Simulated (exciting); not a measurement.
# Core excitons at the Na K edge of NaI

Aim: the Na K absorption edge of NaI with the electron–hole interaction treated explicitly, and what each term of the kernel does.

Program: exciting sodium. Level of theory: X-ray absorption, core-level Bethe-Salpeter equation, exchange and statically screened direct term, Tamm-Dancoff, all-electron LAPW+lo PBEsol. Results are calculated unless marked as measured.

This is a report of a sequence of runs, with most program output left out.

## 1. Set-up

The structure is cubic, space group Fm-3m (No. 225). Conventional cell: a = 6.473 Å, b = 6.473 Å, c = 6.473 Å, α = 90.00°, β = 90.00°, γ = 90.00°. Nearest to I lie 6 Na at 3.24 Å. Na has 6 I at 3.24 Å nearest. Farther neighbours and most contacts between anions are not listed.

Structure file:

```xyz
2
Lattice="0.0000 3.2364 3.2364 3.2364 0.0000 3.2364 3.2364 3.2364 0.0000" Properties=species:S:1:pos:R:3 pbc="T T T"
I     3.2364    3.2364    3.2364
Na    0.0000    0.0000    0.0000
```

Differences between curves are given as r.m.s. difference over r.m.s. height.

## 2. Ground state

The species files are the program's own, with muffin-tin radii set in the input.

Contents of input.xml:

```
<input>
  <title>NaI</title>
  <structure speciespath="." autormt="false" epslat="1.0e-5">
    <crystal>
      <basevect>0.0000000000 6.1159096286 6.1159096286</basevect>
      <basevect>6.1159096286 0.0000000000 6.1159096286</basevect>
      <basevect>6.1159096286 6.1159096286 0.0000000000</basevect>
    </crystal>
    <species speciesfile="I.xml" rmt="2.300">
      <atom coord="0.5000000000 0.5000000000 0.5000000000"/>
    </species>
    <species speciesfile="Na.xml" rmt="2.300">
      <atom coord="0.0000000000 0.0000000000 0.0000000000"/>
    </species>
  </structure>
  <groundstate do="fromscratch" xctype="GGA_PBE_SOL" ngridk="4 4 4" rgkmax="7" gmaxvr="14" nempty="8" swidth="0.001" maxscl="100" epsengy="1e-5"/>
</input>
```

Launch:

```sh
$ OMP_NUM_THREADS=1 mpirun -n 4 exciting
```

Elapsed: 16 s, on 4 MPI ranks of Arm Neoverse V1, shared host.

The warnings file holds hints only, no warning.

The mesh shows a gap of 3.50 eV. Core levels (Dirac, from the valence top):

| atom | level | energy (eV) |
| --- | --- | --- |
| Na | 1s1/2 | -1024.5 |

## 3. A richer basis for the empty states

Each species file gets more local orbitals, built from u and its energy derivative at 0.15 Ha and u at 0.9 Ha.

input.xml is that of step 2.

Contents of SPECIES.xml, added lines:

```
<lo l="L">  <!-- L = 0, 1, 2 -->
  <wf matchingOrder="0" trialEnergy="0.1500" searchE="false"/>
  <wf matchingOrder="1" trialEnergy="0.1500" searchE="false"/>
  <wf matchingOrder="0" trialEnergy="0.9000" searchE="false"/>
</lo>
```

Launch:

```sh
$ OMP_NUM_THREADS=1 mpirun -n 4 exciting
```

Elapsed: 16 s, on 4 MPI ranks.

Against the first ground state the total energy moves by -5 meV an atom and the gap by 0.00 eV.

## 4. Screening, kernels and BSE for Na atom 2

The absorber has 6 I at 3.24 Å (octahedral, site symmetry m-3m).

Changes to input.xml since step 3:

```diff
@@ -15,3 +15,20 @@
   </structure>
-  <groundstate do="fromscratch" xctype="GGA_PBE_SOL" ngridk="4 4 4" rgkmax="7" gmaxvr="14" nempty="8" swidth="0.001" maxscl="100" epsengy="1e-5"/>
+  <groundstate do="skip" xctype="GGA_PBE_SOL" ngridk="4 4 4" rgkmax="7" gmaxvr="14" nempty="8" swidth="0.001" maxscl="100" epsengy="1e-5"/>
+  <xs xstype="BSE" ngridk="4 4 4" ngridq="4 4 4" vkloff="0.097 0.273 0.493" rgkmax="7" nempty="29" gqmax="3" lmaxapwwf="5" lmaxemat="2" broad="0.01654" tevout="true">
+    <energywindow intv="37.340 38.957" points="440"/>
+    <screening screentype="full" nempty="50"/>
+    <BSE xas="true" xasspecies="2" xasatom="1" xasedge="K" bsetype="singlet" nstlxas="1 25"/>
+    <qpointset>
+      <qpoint>0 0 0</qpoint>
+    </qpointset>
+    <plan>
+      <doonly task="xsgeneigvec"/>
+      <doonly task="writepmatxs"/>
+      <doonly task="scrgeneigvec"/>
+      <doonly task="scrwritepmat"/>
+      <doonly task="screen"/>
+      <doonly task="scrcoulint"/>
+      <doonly task="exccoulint"/>
+    </plan>
+  </xs>
 </input>
```

Contents of input.xml for the last start (plan only):

```
  <plan>
    <doonly task="bse"/>
  </plan>
```

Launch:

```sh
$ OMP_NUM_THREADS=1 mpirun -n 4 exciting
$ OMP_NUM_THREADS=4 exciting
```

It took 9.4 min on 4 MPI ranks.

Wall time by task: xsgeneigvec 4.1 s, writepmatxs 5.1 s, scrgeneigvec 2.6 s, scrwritepmat 1.9 s, screen 48 s, scrcoulint 2.9 min, exccoulint 5.2 min, bse 17 s.

The Na K spectrum of Na atom 2 (energy from the Kohn–Sham onset, core level to the lowest empty state found on the meshes used, 1028.07 eV; the ground-state mesh sets it, and the shifted mesh has its lowest transition 0.43 eV above it; Im ε scaled to the maximum of the singlet run; cut below the end of the band set):

| E (eV) | Im ε |
| --- | --- |
| -3.5 | 0.02 |
| -3.0 | 0.03 |
| -2.5 | 0.04 |
| -2.0 | 0.05 |
| -1.5 | 0.08 |
| -1.0 | 0.13 |
| -0.5 | 0.29 |
| 0.0 | 0.75 |
| 0.5 | 0.90 |
| 1.0 | 0.54 |
| 1.5 | 0.48 |
| 2.0 | 0.53 |
| 2.5 | 0.44 |
| 3.0 | 0.35 |
| 3.5 | 0.29 |
| 4.0 | 0.24 |
| 4.5 | 0.21 |
| 5.0 | 0.21 |
| 5.5 | 0.26 |
| 6.0 | 0.27 |
| 6.5 | 0.24 |
| 7.0 | 0.23 |
| 7.5 | 0.21 |
| 8.0 | 0.21 |
| 8.5 | 0.22 |
| 9.0 | 0.21 |
| 9.5 | 0.20 |
| 10.0 | 0.19 |
| 10.5 | 0.17 |
| 11.0 | 0.16 |
| 11.5 | 0.16 |
| 12.0 | 0.15 |
| 12.5 | 0.15 |
| 13.0 | 0.14 |
| 13.5 | 0.13 |
| 14.0 | 0.13 |
| 14.5 | 0.15 |
| 15.0 | 0.21 |
| 15.5 | 0.27 |
| 16.0 | 0.29 |
| 16.5 | 0.25 |
| 17.0 | 0.22 |
| 17.5 | 0.20 |
| 18.0 | 0.20 |
| 18.5 | 0.18 |
| 19.0 | 0.15 |

Maxima (height): 0.3 eV (1.00), 2.0 eV (0.53), 5.8 eV (0.28), 8.6 eV (0.22) and 15.9 eV (0.29).

The Hamiltonian has 3200 rows. The lowest groups of eigenvalues and the brightest ones, on the scale above (the program counts from the shifted mesh's onset, 0.43 eV higher). Core spinors bring spin-forbidden partners, so dark means forbidden by spin or by symmetry, and the shifted mesh splits states that symmetry would keep together:

| energy (eV) | states within 10 meV | relative strength |
| --- | --- | --- |
| -1.865 | 2 | dark |
| -0.192 | 2 | 0.051 |
| 0.118 | 2 | 0.48 |
| 0.227 | 2 | 0.89 |
| 0.280 | 2 | 1.00 |
| 0.383 | 2 | 0.61 |
| 0.520 | 2 | 0.29 |
| 2.008 | 2 | 0.29 |
| 2.202 | 2 | 0.14 |

## 5. Independent particles

Changes to input.xml since step 4:

```diff
@@ -19,3 +19,3 @@
     <screening screentype="full" nempty="50"/>
-    <BSE xas="true" xasspecies="2" xasatom="1" xasedge="K" bsetype="singlet" nstlxas="1 25"/>
+    <BSE xas="true" xasspecies="2" xasatom="1" xasedge="K" bsetype="IP" nstlxas="1 25"/>
     <qpointset>
@@ -24,9 +24,3 @@
     <plan>
-      <doonly task="xsgeneigvec"/>
-      <doonly task="writepmatxs"/>
-      <doonly task="scrgeneigvec"/>
-      <doonly task="scrwritepmat"/>
-      <doonly task="screen"/>
-      <doonly task="scrcoulint"/>
-      <doonly task="exccoulint"/>
+      <doonly task="bse"/>
     </plan>
```

Launch:

```sh
$ OMP_NUM_THREADS=4 exciting
```

The job ended after 1.5 s (4 threads).

Maxima (height): 4.7 eV (0.36), 7.1 eV (0.29) and 10.8 eV (0.29); the curve is highest at the end of the window. Against the singlet run the r.m.s. difference is 77 %. The highest maximum lies at 4.7 eV (0.36), against 0.3 eV (1.00).

## 6. Exchange alone

Changes to input.xml since step 5:

```diff
@@ -19,3 +19,3 @@
     <screening screentype="full" nempty="50"/>
-    <BSE xas="true" xasspecies="2" xasatom="1" xasedge="K" bsetype="IP" nstlxas="1 25"/>
+    <BSE xas="true" xasspecies="2" xasatom="1" xasedge="K" bsetype="RPA" nstlxas="1 25"/>
     <qpointset>
```

Launch:

```sh
$ OMP_NUM_THREADS=4 exciting
```

The job ended after 18 s (4 threads).

Maxima (height): 4.7 eV (0.36), 7.1 eV (0.28) and 10.8 eV (0.29); the curve is highest at the end of the window. The spectrum is that of the independent-particle run within 1 %.

## 7. Coarser mesh

Changed against the first singlet run: k mesh from 4×4×4 to 2×2×2.

Changes to input.xml since step 6:

```diff
@@ -16,6 +16,6 @@
   <groundstate do="skip" xctype="GGA_PBE_SOL" ngridk="4 4 4" rgkmax="7" gmaxvr="14" nempty="8" swidth="0.001" maxscl="100" epsengy="1e-5"/>
-  <xs xstype="BSE" ngridk="4 4 4" ngridq="4 4 4" vkloff="0.097 0.273 0.493" rgkmax="7" nempty="29" gqmax="3" lmaxapwwf="5" lmaxemat="2" broad="0.01654" tevout="true">
+  <xs xstype="BSE" ngridk="2 2 2" ngridq="2 2 2" vkloff="0.097 0.273 0.493" rgkmax="7" nempty="29" gqmax="3" lmaxapwwf="5" lmaxemat="2" broad="0.01654" tevout="true">
     <energywindow intv="37.340 38.957" points="440"/>
     <screening screentype="full" nempty="50"/>
-    <BSE xas="true" xasspecies="2" xasatom="1" xasedge="K" bsetype="RPA" nstlxas="1 25"/>
+    <BSE xas="true" xasspecies="2" xasatom="1" xasedge="K" bsetype="singlet" nstlxas="1 25"/>
     <qpointset>
@@ -24,3 +24,9 @@
     <plan>
-      <doonly task="bse"/>
+      <doonly task="xsgeneigvec"/>
+      <doonly task="writepmatxs"/>
+      <doonly task="scrgeneigvec"/>
+      <doonly task="scrwritepmat"/>
+      <doonly task="screen"/>
+      <doonly task="scrcoulint"/>
+      <doonly task="exccoulint"/>
     </plan>
```

Contents of input.xml for the last start (plan only):

```
  <plan>
    <doonly task="bse"/>
  </plan>
```

Launch:

```sh
$ OMP_NUM_THREADS=1 mpirun -n 4 exciting
$ OMP_NUM_THREADS=4 exciting
```

The job ended after 62 s (4 MPI ranks).

These settings are cheaper. The spectrum differs from the singlet run by 19 % r.m.s. The highest maximum lies at 0.7 eV (0.80), against 0.3 eV (1.00). The first bright state moves from -0.19 to -0.14 eV. The lowest bare transition of this run lies at 1.29 eV, against 0.43. A coarse mesh samples few band energies, and it inflates the long-range part of the attraction.

| E (eV) | first run | this run |
| --- | --- | --- |
| -4.0 | 0.02 | 0.02 |
| -3.0 | 0.03 | 0.03 |
| -2.0 | 0.05 | 0.05 |
| -1.0 | 0.13 | 0.14 |
| 0.0 | 0.75 | 0.58 |
| 1.0 | 0.54 | 0.69 |
| 2.0 | 0.53 | 0.52 |
| 3.0 | 0.35 | 0.35 |
| 4.0 | 0.24 | 0.25 |
| 5.0 | 0.21 | 0.27 |
| 6.0 | 0.27 | 0.24 |
| 7.0 | 0.23 | 0.19 |
| 8.0 | 0.21 | 0.24 |
| 9.0 | 0.21 | 0.26 |
| 10.0 | 0.19 | 0.15 |
| 11.0 | 0.16 | 0.17 |
| 12.0 | 0.15 | 0.16 |
| 13.0 | 0.14 | 0.13 |
| 14.0 | 0.13 | 0.13 |
| 15.0 | 0.21 | 0.23 |
| 16.0 | 0.29 | 0.28 |
| 17.0 | 0.22 | 0.28 |
| 18.0 | 0.20 | 0.23 |
| 19.0 | 0.15 | 0.13 |

## 8. From independent particles to the full kernel

| level | curve passes 0.15 (eV) | highest maximum (eV) | its height |
| --- | --- | --- | --- |
| IP | 2.9 | 4.7 | 0.36 |
| RPA | 2.9 | 4.7 | 0.36 |
| singlet | -0.9 | 0.3 | 1.00 |

| E (eV) | IP | RPA | singlet |
| --- | --- | --- | --- |
| -3.0 | 0.01 | 0.01 | 0.03 |
| -2.0 | 0.01 | 0.01 | 0.05 |
| -1.0 | 0.01 | 0.01 | 0.13 |
| 0.0 | 0.02 | 0.02 | 0.75 |
| 1.0 | 0.05 | 0.05 | 0.54 |
| 2.0 | 0.13 | 0.13 | 0.53 |
| 3.0 | 0.17 | 0.17 | 0.35 |
| 4.0 | 0.29 | 0.29 | 0.24 |
| 5.0 | 0.35 | 0.35 | 0.21 |
| 6.0 | 0.24 | 0.24 | 0.27 |
| 7.0 | 0.28 | 0.28 | 0.23 |
| 8.0 | 0.27 | 0.27 | 0.21 |
| 9.0 | 0.24 | 0.24 | 0.21 |
| 10.0 | 0.28 | 0.28 | 0.19 |
| 11.0 | 0.28 | 0.28 | 0.16 |
| 12.0 | 0.24 | 0.24 | 0.15 |
| 13.0 | 0.23 | 0.23 | 0.14 |
| 14.0 | 0.20 | 0.20 | 0.13 |
| 15.0 | 0.16 | 0.16 | 0.21 |
| 16.0 | 0.18 | 0.18 | 0.29 |
| 17.0 | 0.28 | 0.28 | 0.22 |
| 18.0 | 0.34 | 0.34 | 0.20 |
| 19.0 | 0.38 | 0.38 | 0.15 |

## 9. Outcome

* absorber and edge: Na K, atom 2
* surroundings: 6 I at 3.24 Å (octahedral, site symmetry m-3m)
* first bright state: -0.19 eV from the Kohn–Sham onset, on this mesh
* highest maximum: 0.3 eV
* cost of the BSE run: 9.4 min on 4 MPI ranks of Arm Neoverse V1, shared host; the last task ran on as many threads

**Reading.** Is a core exciton bound? Undecided on this mesh: the first bright state (over 5 % of the brightest) lies at -0.19 eV from the Kohn–Sham onset and at -0.62 eV from the lowest bare transition of its own mesh; weaker or dark states reach down to -1.86 eV. Exchange alone changes the independent-particle spectrum by 0.3 % r.m.s. Binding energies aren't converged on 64 k points, and fine structure above the first lines is partly noise of the mesh. Exchange and the short-range direct term aren't converged in the kernel cutoff. The zero comes from the unshifted 4×4×4 ground-state mesh; it is exact only where the band minimum lies on that mesh. The Kohn–Sham onset, 1028 eV, is no photon energy (tabulated edge of the element: 1070.8 eV): the scale needs a rigid shift. No quasiparticle correction widens the gap or stretches the bands. Vibrations and energy-dependent lifetimes are left out. The structure is a published determination, not relaxed.

[Logs are printed without paths, hosts, clocks, repeated set-up lines and the standing remarks that a program may print on its own settings, such as how far it seeks lower states.]

[Hosts, paths, dates, database ids (printed as entryN), source tags and the programs' standing remarks are cut or masked in the printed files.]
